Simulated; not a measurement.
# Lu_Zn (−1) in a 72-atom cell of ZnO (P6_3mc)

How does the lattice of ZnO (P6_3mc) respond to Lu_Zn at charge −1, and which states lie at the filling edge? The model is a cell of 72 host atoms with 1 Zn taken out and 1 Lu put in.

Main program and level: unnamed code; plane-wave PAW DFT, r2SCAN; relaxation and single points of a defect supercell at fixed charge in a uniform background.

**1. The starting structure**

The cell holds 72 atoms: 35 Zn, 36 O and 1 Lu. Its edges and angles: a = 9.705 Å, b = 9.705 Å, c = 10.424 Å, α = 90.0°, β = 90.0°, γ = 120.0°. It derives from ZnO (space group P6_3mc). Nearest the centre at fractional (0.444, 0.556, 0.500): Lu38 at 0.00 Å, O11 at 1.97 Å, O43 at 1.97 Å, O35 at 1.97 Å, O40 at 1.98 Å, Zn9 at 3.21 Å, Zn41 at 3.21 Å, Zn13 at 3.21 Å. The cell carries charge −1.

The host's dielectric constants go in as inputs: (5.30, 5.30, 5.34) for the electrons alone, (10.07, 10.07, 10.93) with the ions, from a response run on this crystal (DFPT, PBEsol) at that run's own cell.

The cell's shortest repeat is 9.7 Å.

The total moment is held at 2 μB.

**2. Relaxation, r2SCAN**

Each atom starts 0.05 Å or so off its site in a random direction: a symmetric start keeps its symmetry, and would miss off-centre moves and Jahn–Teller distortions. Forces are taken at one point at (¼, ¼, ¼). The cell holds 1 electron more than the neutral one, with a uniform background that keeps it neutral on the whole. The moment is locked at 2 μB to get this spin state; other moments, where tried, are runs of their own.

Contents of qm1_M2.relax/input.yaml:

```yaml
crystal:
  lattice:
    - [9.70468648, 0.0, 0.0]
    - [-4.85234324, 8.40450503, 0.0]
    - [0.0, 0.0, 10.424417]
  atoms:
    - { symbol: Zn, position: [0.22222222, 0.11111111, 0.25020876] }
    - { symbol: Zn, position: [0.11111111, 0.22222222, 0.00020876] }
    - { symbol: O, position: [0.22222222, 0.11111111, 0.43994624] }
    - { symbol: O, position: [0.11111111, 0.22222222, 0.18994624] }
    - { symbol: Zn, position: [0.22222222, 0.11111111, 0.75020876] }
    - { symbol: Zn, position: [0.11111111, 0.22222222, 0.50020876] }
    - { symbol: O, position: [0.22222222, 0.11111111, 0.93994624] }
    - { symbol: O, position: [0.11111111, 0.22222222, 0.68994624] }
    - { symbol: Zn, position: [0.22222222, 0.44444444, 0.25020876] }
    - { symbol: Zn, position: [0.11111111, 0.55555556, 0.00020876] }
    - { symbol: O, position: [0.22222222, 0.44444444, 0.43994624] }
    - { symbol: O, position: [0.11111111, 0.55555556, 0.18994624] }
    - { symbol: Zn, position: [0.22222222, 0.44444444, 0.75020876] }
    - { symbol: Zn, position: [0.11111111, 0.55555556, 0.50020876] }
    - { symbol: O, position: [0.22222222, 0.44444444, 0.93994624] }
    - { symbol: O, position: [0.11111111, 0.55555556, 0.68994624] }
    - { symbol: Zn, position: [0.22222222, 0.77777778, 0.25020876] }
    - { symbol: Zn, position: [0.11111111, 0.88888889, 0.00020876] }
    - { symbol: O, position: [0.22222222, 0.77777778, 0.43994624] }
    - { symbol: O, position: [0.11111111, 0.88888889, 0.18994624] }
    - { symbol: Zn, position: [0.22222222, 0.77777778, 0.75020876] }
    - { symbol: Zn, position: [0.11111111, 0.88888889, 0.50020876] }
    - { symbol: O, position: [0.22222222, 0.77777778, 0.93994624] }
    - { symbol: O, position: [0.11111111, 0.88888889, 0.68994624] }
    - { symbol: Zn, position: [0.55555556, 0.11111111, 0.25020876] }
    - { symbol: Zn, position: [0.44444444, 0.22222222, 0.00020876] }
    - { symbol: O, position: [0.55555556, 0.11111111, 0.43994624] }
    - { symbol: O, position: [0.44444444, 0.22222222, 0.18994624] }
    - { symbol: Zn, position: [0.55555556, 0.11111111, 0.75020876] }
    - { symbol: Zn, position: [0.44444444, 0.22222222, 0.50020876] }
    - { symbol: O, position: [0.55555556, 0.11111111, 0.93994624] }
    - { symbol: O, position: [0.44444444, 0.22222222, 0.68994624] }
    - { symbol: Zn, position: [0.55555556, 0.44444444, 0.25020876] }
    - { symbol: Zn, position: [0.44444444, 0.55555556, 0.00020876] }
    - { symbol: O, position: [0.55555556, 0.44444444, 0.43994624] }
    - { symbol: O, position: [0.44444444, 0.55555556, 0.18994624] }
    - { symbol: Zn, position: [0.55555556, 0.44444444, 0.75020876] }
    - { symbol: Lu, position: [0.44444444, 0.55555556, 0.50020876] }
    - { symbol: O, position: [0.55555556, 0.44444444, 0.93994624] }
    - { symbol: O, position: [0.44444444, 0.55555556, 0.68994624] }
    - { symbol: Zn, position: [0.55555556, 0.77777778, 0.25020876] }
    - { symbol: Zn, position: [0.44444444, 0.88888889, 0.00020876] }
    - { symbol: O, position: [0.55555556, 0.77777778, 0.43994624] }
    - { symbol: O, position: [0.44444444, 0.88888889, 0.18994624] }
    - { symbol: Zn, position: [0.55555556, 0.77777778, 0.75020876] }
    - { symbol: Zn, position: [0.44444444, 0.88888889, 0.50020876] }
    - { symbol: O, position: [0.55555556, 0.77777778, 0.93994624] }
    - { symbol: O, position: [0.44444444, 0.88888889, 0.68994624] }
    - { symbol: Zn, position: [0.88888889, 0.11111111, 0.25020876] }
    - { symbol: Zn, position: [0.77777778, 0.22222222, 0.00020876] }
    - { symbol: O, position: [0.88888889, 0.11111111, 0.43994624] }
    - { symbol: O, position: [0.77777778, 0.22222222, 0.18994624] }
    - { symbol: Zn, position: [0.88888889, 0.11111111, 0.75020876] }
    - { symbol: Zn, position: [0.77777778, 0.22222222, 0.50020876] }
    - { symbol: O, position: [0.88888889, 0.11111111, 0.93994624] }
    - { symbol: O, position: [0.77777778, 0.22222222, 0.68994624] }
    - { symbol: Zn, position: [0.88888889, 0.44444444, 0.25020876] }
    - { symbol: Zn, position: [0.77777778, 0.55555556, 0.00020876] }
    - { symbol: O, position: [0.88888889, 0.44444444, 0.43994624] }
    - { symbol: O, position: [0.77777778, 0.55555556, 0.18994624] }
    - { symbol: Zn, position: [0.88888889, 0.44444444, 0.75020876] }
    - { symbol: Zn, position: [0.77777778, 0.55555556, 0.50020876] }
    - { symbol: O, position: [0.88888889, 0.44444444, 0.93994624] }
    - { symbol: O, position: [0.77777778, 0.55555556, 0.68994624] }
    - { symbol: Zn, position: [0.88888889, 0.77777778, 0.25020876] }
    - { symbol: Zn, position: [0.77777778, 0.88888889, 0.00020876] }
    - { symbol: O, position: [0.88888889, 0.77777778, 0.43994624] }
    - { symbol: O, position: [0.77777778, 0.88888889, 0.18994624] }
    - { symbol: Zn, position: [0.88888889, 0.77777778, 0.75020876] }
    - { symbol: Zn, position: [0.77777778, 0.88888889, 0.50020876] }
    - { symbol: O, position: [0.88888889, 0.77777778, 0.93994624] }
    - { symbol: O, position: [0.77777778, 0.88888889, 0.68994624] }
  host:
    repeats: [3, 3, 2]
    atoms:
      - { symbol: Zn, position: [0.66666667, 0.33333333, 0.50041752] }
      - { symbol: Zn, position: [0.33333333, 0.66666667, 0.00041752] }
      - { symbol: O, position: [0.66666667, 0.33333333, 0.87989248] }
      - { symbol: O, position: [0.33333333, 0.66666667, 0.37989248] }
total_charge: -1
basis:
  ecutwfc: 500
  xc_grid: 2
hamiltonian:
  xc: r2scan
  pseudopotentials: { kind: paw, paw: { folder: soft_1 } }
kpoints:
  mp_grid: { grid: [1, 1, 1], shift: [0.25, 0.25, 0.25] }
magnetization:
  spin_polarized: true
  initial_magnetization: 2
  spin_locking: { lock_magnetization: hard }
scf:
  occupations: { method: fixed }
  max_iter: 100
output:
  forces: true
  charged_corrections:
    epsilon: [5.3, 5.3, 5.34]
    static_epsilon: [10.07, 10.07, 10.93]
    defect_position: [0.444444, 0.555556, 0.500209]
relax:
  f_tol: 0.02
  max_steps: 80
  random_displacement: { amplitude: 0.05, seed: 1385 }
checkpoint:
  write: "../qm1_M2.relax.run"
  compress: false
  write_wavefunctions: true
  write_every: 100000
```

Command:

```
$ dft run input.yaml --threads 4 --pin off --max-ram 15073MiB --backend cpu --events-out ev --progress --plain --runs-dir out
```

Numbers of over 12 decimals in the logs are rounded to 6 here.

The log of the run:

```text
[... repeated set-up lines and file paths are left out, and long positions are rounded to six places ...]
Warning: This run holds its total moment fixed (magnetization.spin_locking.lock_magnetization: hard) and mixes its density by anderson or broyden (scf.mixing.algorithm, typed or taken by auto). [...]
Engine: dft, aarch64-unknown-linux-gnu
Pseudopotentials: kind: paw
Pseudopotential: Zn, paw, valence charge 12, recommended cutoff 500 eV (meta_gga), soft_1/Zn.paw
Pseudopotential: O, paw, valence charge 6, recommended cutoff 500 eV (meta_gga), soft_1/O.paw
Pseudopotential: Lu, paw, valence charge 25, recommended cutoff 500 eV (meta_gga), soft_1/Lu.paw
Functional definition: r2SCAN
  parameter k0 = 0.174
  parameter k1 = 0.065
  parameter a1 = 4.9479
  exchange = r2scan_x(k0 = k0, k1 = k1, a1 = a1)
  correlation = r2scan_c
Crystal: 72 atoms, lattice volume = 850.248 Å³
Basis set: ecut = 500 eV, 21561 PW (Γ), exchange–correlation on 144×144×160 points (8 copies of the dense FFT grid, shifted against one another)
Bands: 404, of which v1, the nominal top of the filled ones, is band 331 counted from 1 (330 counted from 0)
Symmetry: 1 space group operations
k-points: 1
Non-local potential: Zn, projectors of the file, l = 0: 2, l = 1: 2, l = 2: 3, l = 3: 1
Non-local potential: O, projectors of the file, l = 0: 2, l = 1: 2, l = 2: 1
Non-local potential: Lu, projectors of the file, l = 0: 3, l = 1: 2, l = 2: 2, l = 3: 3
PAW form: soft (Blöchl's): semilocal exchange-correlation on the pseudo side does not see the compensation charge
PAW frozen core: Zn, regenerated for the run's functional (the file was generated under x = pbe(κ = 0.804, μ = 0.219515), c = pbe(β = 0.066725))
PAW frozen core: O, regenerated for the run's functional (the file was generated under x = pbe(κ = 0.804, μ = 0.219515), c = pbe(β = 0.066725))
PAW frozen core: Lu, regenerated for the run's functional (the file was generated under x = pbe(κ = 0.804, μ = 0.219515), c = pbe(β = 0.066725))
PAW one-centre angular grid: Zn, 590 points (default); XC on 160 Gauss nodes
PAW one-centre angular grid: O, 302 points (default); XC on 160 Gauss nodes
PAW one-centre angular grid: Lu, 974 points (default); XC on 160 Gauss nodes
Initial density: superposition of atomic densities (chi_scale 0.1, normalization cell, long waves kept (reshape's long-wave potential 0.34 eV rms))
Starting moments: Σ|m| = 2 μB on 72 of 72 sites
Initial wavefunctions: pseudopotential atomic-orbital guess
Functional: x = r2scan, c = r2scan; τ floored in thin density (d = 2e-4 eV/Å³)
SCF iter   1: F=—  HF=-151647.207221 eV  |F-HF|=—  |Δ(HF+E_count)|=         —  Δρ=6.03e-2 (↑5.84e-2 ↓6.03e-2)  dr2=9.27e1  dr2_τ=7.03e-1  dr2_m=3.07e-1  M=2.000 μB ∫|m|=2.013 μB  β_m=1.20  ethr=3.10e-3  ⟨swp⟩=5.0  Hψ=2816  notcnv=0  defer=130
preconditioner: auto → Resta (q_TF=auto, 2.617 Å⁻¹)  ε∞=6.0  [insulator: Δε(μ)=0.052 eV  Ē_g=14.537 eV  n_scr=242 (ndim 8)  ℏωp=32.6 eV  f_vac=0.000  ε∞_Penn≈6.0]
spin=Collinear: Resta preconditioning applied to the charge; magnetization (m = ρ↑ − ρ↓) channel mixes plain (no charge-response kernel on spin).
SCF iter   2: F=—  HF=-151630.342782 eV  |F-HF|=—  |Δ(HF+E_count)|=    1.69e1  Δρ=3.18e-2 (↑3.10e-2 ↓3.18e-2)  dr2=2.50e1  dr2_τ=1.49e-1  dr2_m=2.75e-1  M=2.000 μB ∫|m|=2.075 μB  β_m=1.20  ethr=3.10e-3  ⟨swp⟩=3.5  Hψ=1575  notcnv=0  defer=140  κ⁻¹=1.0e0(r=1)
SCF iter   3: F=—  HF=-151627.577178 eV  |F-HF|=—  |Δ(HF+E_count)|=    2.77e0  Δρ=1.32e-2 (↑1.32e-2 ↓1.24e-2)  dr2=5.16e0  dr2_τ=6.16e-2  dr2_m=2.56e-1  M=2.000 μB ∫|m|=2.171 μB  β_m=1.20  ethr=3.10e-3  ⟨swp⟩=3.0  Hψ=1561  notcnv=0  defer=141  κ⁻¹=1.2e-1(r=2)
SCF iter   4: F=—  HF=-151627.144861 eV  |F-HF|=—  |Δ(HF+E_count)|=   4.32e-1  Δρ=6.34e-3 (↑6.34e-3 ↓6.27e-3)  dr2=1.55e0  dr2_τ=1.39e-2  dr2_m=8.30e-3  M=2.000 μB ∫|m|=2.119 μB  β_m=1.20  ethr=7.79e-4  ⟨swp⟩=2.5  Hψ=1450  notcnv=0  defer=141  κ⁻¹=1.5e-2(r=3)
SCF iter   5: F=—  HF=-151627.180987 eV  |F-HF|=—  |Δ(HF+E_count)|=   3.61e-2  Δρ=4.17e-3 (↑4.17e-3 ↓4.11e-3)  dr2=3.30e-1  dr2_τ=4.78e-3  dr2_m=2.59e-3  M=2.000 μB ∫|m|=2.086 μB  β_m=1.20  ethr=2.35e-4  ⟨swp⟩=3.5  Hψ=1676  notcnv=0  defer=142  κ⁻¹=3.8e-3(r=4)
SCF iter   6: F=—  HF=-151627.355788 eV  |F-HF|=—  |Δ(HF+E_count)|=   1.75e-1  Δρ=2.81e-3 (↑2.79e-3 ↓2.81e-3)  dr2=1.65e-1  dr2_τ=2.01e-3  dr2_m=7.13e-4  M=2.000 μB ∫|m|=2.087 μB  β_m=1.20  ethr=4.98e-5  ⟨swp⟩=2.5  Hψ=1554  notcnv=0  defer=142  κ⁻¹=7.6e-4(r=5)
SCF iter   7: F=—  HF=-151627.421136 eV  |F-HF|=—  |Δ(HF+E_count)|=   6.53e-2  Δρ=1.09e-3 (↑1.09e-3 ↓9.92e-4)  dr2=2.45e-2  dr2_τ=2.83e-4  dr2_m=1.46e-3  M=2.000 μB ∫|m|=2.091 μB  β_m=1.20  ethr=2.49e-5  ⟨swp⟩=3.5  Hψ=1343  notcnv=0  defer=142  κ⁻¹=2.7e-4(r=6)
SCF iter   8: F=—  HF=-151627.419251 eV  |F-HF|=—  |Δ(HF+E_count)|=   1.89e-3  Δρ=8.19e-4 (↑8.19e-4 ↓6.23e-4)  dr2=1.91e-2  dr2_τ=1.30e-4  dr2_m=4.54e-4  M=2.000 μB ∫|m|=2.089 μB  β_m=1.20  ethr=3.70e-6  ⟨swp⟩=2.5  Hψ=1337  notcnv=0  defer=142  κ⁻¹=5.6e-5(r=7)
SCF iter   9: F=—  HF=-151627.419380 eV  |F-HF|=—  |Δ(HF+E_count)|=   1.29e-4  Δρ=4.67e-4 (↑4.47e-4 ↓4.67e-4)  dr2=6.00e-3  dr2_τ=3.96e-5  dr2_m=1.12e-4  M=2.000 μB ∫|m|=2.088 μB  β_m=1.20  ethr=2.89e-6  ⟨swp⟩=2.0  Hψ=1338  notcnv=0  defer=142  κ⁻¹=3.7e-5(r=8)
[...]
relax step   6: F+E_penalty+E_count = -151629.03864602 eV  Δ(F+E_penalty+E_count) = -3.952e-7 eV  max|allowed force component| = 1.795e-2 eV/Å  Δτ_max = 0.0000 Å  (5 SCF iters, accepted)
NSCF: frozen V_eff on 1 k-points
the band table was solved once a step of the walk had ended and its energy, with any forces and stress, was formed, with the checks that follow a solve (3135 applications of the Hamiltonian). They found nothing against the state; [...]
iter 1 solved again at ethr=1.57e-12 eV; its pass at ethr=3.10e-3 eV (dr2=1.04e-8 eV) is discarded
SCF iter   1: F=—  HF=-151629.038646 eV  |F-HF|=—  |Δ(HF+E_count)|=         —  Δρ=6.24e-7 (↑6.24e-7 ↓6.03e-7)  dr2=1.04e-8  dr2_τ=6.20e-11  dr2_m=6.71e-11  M=2.000 μB ∫|m|=2.090 μB  β_m=1.20  ethr=1.57e-12  ⟨swp⟩=2.0  Hψ=2900  notcnv=0
SCF iter   2: F=-151629.038646 eV  HF=-151629.038646 eV  |F-HF|=1.34e-9  |Δ(HF+E_count)|=  6.11e-10  Δρ=4.57e-7 (↑4.54e-7 ↓4.57e-7)  dr2=6.28e-9  dr2_τ=2.73e-11  dr2_m=4.67e-12  M=2.000 μB ∫|m|=2.090 μB  ethr=1.57e-12  ⟨swp⟩=4.0  Hψ=2140  notcnv=0
SCF 7 converged in 2 iterations: F = -151629.038646 eV  dr2 = 6.28e-9
NSCF: frozen V_eff on 1 k-points
the band table was solved once a step of the walk had ended and its energy, with any forces and stress, was formed, with the checks that follow a solve (2339 applications of the Hamiltonian). They found nothing against the state; [...]
SCF converged after 2 iterations
Stability not checked: this state was not tested for a lower state beside it, because the mixer in use, unlike msr1, does not test its closes by its own steps (another_mixer; see scf.mixing.algorithm and scf.lower_state_search)
Magnetization: 2.0000 μB (332.0000 up, 330.0000 down)
Absolute magnetization: 2.1177 μB (∫|ρ↑−ρ↓|, with the PAW one-centre terms)
Spin contamination: 0.0007 ħ² per cell (⟨S²⟩ above its minimum at these occupations)
Per-site moments (μB) at R_I (Å): [(0.00413803, 0.809717), (0.00269159, 0.807871), (0.026038, 0.808993), [... 69 left out ...]
Free energy (F): -151629.038646 eV
Harris-Foulkes:  -151629.038646 eV  (|F-HF|=1.34e-9)
Internal energy: -151629.038646 eV  (E = F + TS)
E sigma→0 (E₀):  -151629.038646 eV
Fermi energy:    10.244398 (↑ 10.616791, ↓ 7.049415) eV
--- Per-component energies (eV) ---
  E_band       = 907.280432
  E_kinetic    = 11649.831760
  E_local      = -85140.534186  (includes V_loc(G=0)·N_el)
  E_nonlocal   = 31656.003822
  E_hartree    = 32445.267718
  E_xc         = -5199.839220
  E_vxc        = -5748.315796  (∫ρ·V_xc dr)
  E_paw        = -80515.057525  (= ΣΔE_a)
  E_vpaw       = -16738.514668  (= ΣTr[D̂ρ^β])
  E_aug_tail   = 0.011633  (compensation charges beyond the density's cutoff)
  E_vtau       = 338.263750  (kinetic-family band-sum trace: ∫τ·v_τ [+ j·A + Jᵃ·Aᵃ] dr)
  E_ewald      = -56517.854283
  E_core_change = -6.868366  (= ΣΔE_core)
  E_smearing   = -0.000000  (= −TS)
  E_closure    = -0.000000  (closes the sum)
  E_deformation_potential = -14.546355  (in the stress; not in F)
  Σ components = -151629.038646   (vs F -151629.038646, Δ=0.00e0)
--- Forces (eV/Å), atoms counted from 1 ---
  atom   1  Zn     0.00068584    -0.00166149    -0.00159986
  atom   2  Zn    -0.00079912    -0.00388718    -0.00206072
  [... 6 atoms left out ...]
  atom   9  Zn    -0.01000268    -0.00520441    -0.01273979
  [... 1 atom left out ...]
  atom  11  O      0.00244456     0.00552992     0.00768199
  [... 1 atom left out ...]
  atom  13  Zn     0.01403198     0.00336796    -0.00171862
  [... 19 atoms left out ...]
  atom  33  Zn     0.01275889    -0.00710011    -0.01180995
  [... 1 atom left out ...]
  atom  35  O     -0.01570011     0.00987053     0.00814228
  [... 2 atoms left out ...]
  atom  38  Lu     0.00069968    -0.00239082    -0.01711334
  [... 1 atom left out ...]
  atom  40  O     -0.00040008     0.00073488     0.01498623
  atom  41  Zn     0.00291009     0.01453959    -0.00682126
  [... 1 atom left out ...]
  atom  43  O     -0.00227276    -0.00858891     0.00685521
  [... 1 atom left out ...]
  atom  45  Zn     0.00500544    -0.01202843    -0.00284218
  [... 27 atoms left out ...]
  max |Σ_I F_I| component: 1.49e-2 eV/Å
--- Charged-cell corrections in eV (Makov–Payne, q = -1.000 e, ε = [10.070, 10.070, 10.930]) ---
  F (periodic)     = -151629.038646  (uncorrected; the corrections below are reported, never added to it)
  E_corr1          = +0.209311  (monopole, q²α_M/2ε̄L, of the cell on which ε is isotropic)
  F Makov-Payne    = -151628.829335  (F + E_corr1; no measured alignment; for a localised charge, not one spread in a band: unchecked)
  no potential alignment in this run, which stands beside a crystal: run the host's input off dft write-host-input, and read the two finished runs by dft place-levels (neither reads a slab, a wire or a sheet, whose cell leaves a vacuum)
--- Band table (eV) ---
  k-point 0 ↑: bands = ["-48.3165", "-18.7355", "-18.7332", "-18.6992", [... 396 left out ...] "17.8112", "17.8771", "18.0525", "18.0875"]
  k-point 0 ↓: bands = ["-48.3145", "-18.7316", "-18.7294", "-18.6946", [... 396 left out ...] "17.8769", "17.9400", "18.1126", "18.1501"]
--- Relaxed structure (6 steps of the walk, 6 accepted, 0 SCFs on fresh bases) ---
  F+E_penalty+E_count = -151629.03864602 eV   max|allowed force component| = 1.795e-2 eV/Å
  atoms:
    - { symbol: Zn, position: [0.220661, 0.108930, 0.249131] }
    - { symbol: Zn, position: [0.110018, 0.219455, -0.000406] }
    [... 6 atoms left out ...]
    - { symbol: Zn, position: [0.214308, 0.439667, 0.245080] }
    [... 1 atom left out ...]
    - { symbol: O, position: [0.207668, 0.437478, 0.437492] }
    [... 1 atom left out ...]
    - { symbol: Zn, position: [0.218563, 0.441577, 0.758378] }
    [... 19 atoms left out ...]
    - { symbol: Zn, position: [0.558579, 0.439606, 0.242746] }
    [... 1 atom left out ...]
    - { symbol: O, position: [0.562045, 0.435779, 0.435404] }
    [... 2 atoms left out ...]
    - { symbol: Lu, position: [0.444576, 0.554168, 0.494854] }
    [... 1 atom left out ...]
    - { symbol: O, position: [0.443490, 0.555812, 0.695723] }
    - { symbol: Zn, position: [0.559351, 0.784519, 0.244937] }
    [... 1 atom left out ...]
    - { symbol: O, position: [0.561173, 0.791087, 0.437474] }
    [... 1 atom left out ...]
    - { symbol: Zn, position: [0.557362, 0.780551, 0.758548] }
    [... 27 atoms left out ...]
```

It took 7.9 min on 4 threads of Arm Neoverse V2, shared host; peak memory 5.2 GiB.

Relaxation path:

```tsv
step	energy less that of the first step (eV)	largest force component (eV/Å)
1	0.0000	1.7854
2	-1.0937	0.9383
3	-1.5991	0.3793
4	-1.6074	0.1193
5	-1.6175	0.0180
6	-1.6175	0.0180
```

The atoms that moved most (Å, from the sites as typed, ahead of the random displacement, the mean shift of all atoms taken out):

```tsv
atom	dx	dy	dz	length
O35	0.107	-0.066	-0.052	0.136
O36	-0.010	0.006	0.126	0.126
O43	-0.008	0.118	-0.030	0.123
O11	-0.105	-0.052	-0.030	0.121
Zn33	0.055	-0.034	-0.082	0.105
Zn45	0.006	0.030	0.082	0.088
Zn41	0.006	0.063	-0.060	0.087
Zn13	-0.019	-0.018	0.081	0.085
```

The largest force component ends at 0.0180 eV/Å, within the tolerance of 0.02 eV/Å. The energy fell by 1.62 eV, counted from the randomly displaced start.

Neighbours of Lu38 at the end:

```tsv
atom	distance (Å)
O35	2.077
O11	2.079
O43	2.079
O40	2.094
O36	3.048
Zn9	3.244
Zn41	3.246
Zn33	3.255
Zn62	3.288
Zn30	3.293
Zn6	3.301
Zn70	3.301
Zn14	3.313
Zn46	3.315
```

[end of part 1 of 2]

[Logs are printed without paths, hosts, clocks, repeated set-up lines and the standing remarks that a program may print on its own settings, such as how far it seeks lower states.]

[Hosts, paths, dates, database ids (printed as entryN), source tags and the programs' standing remarks are cut or masked in the printed files.]

[A defect's name tells the site on which it was built; relaxed atoms can leave that site.]

[For some hosts the program warned that the k-mesh of the response run may be too coarse for force constants and the static dielectric constant; such warnings are not shown here.]
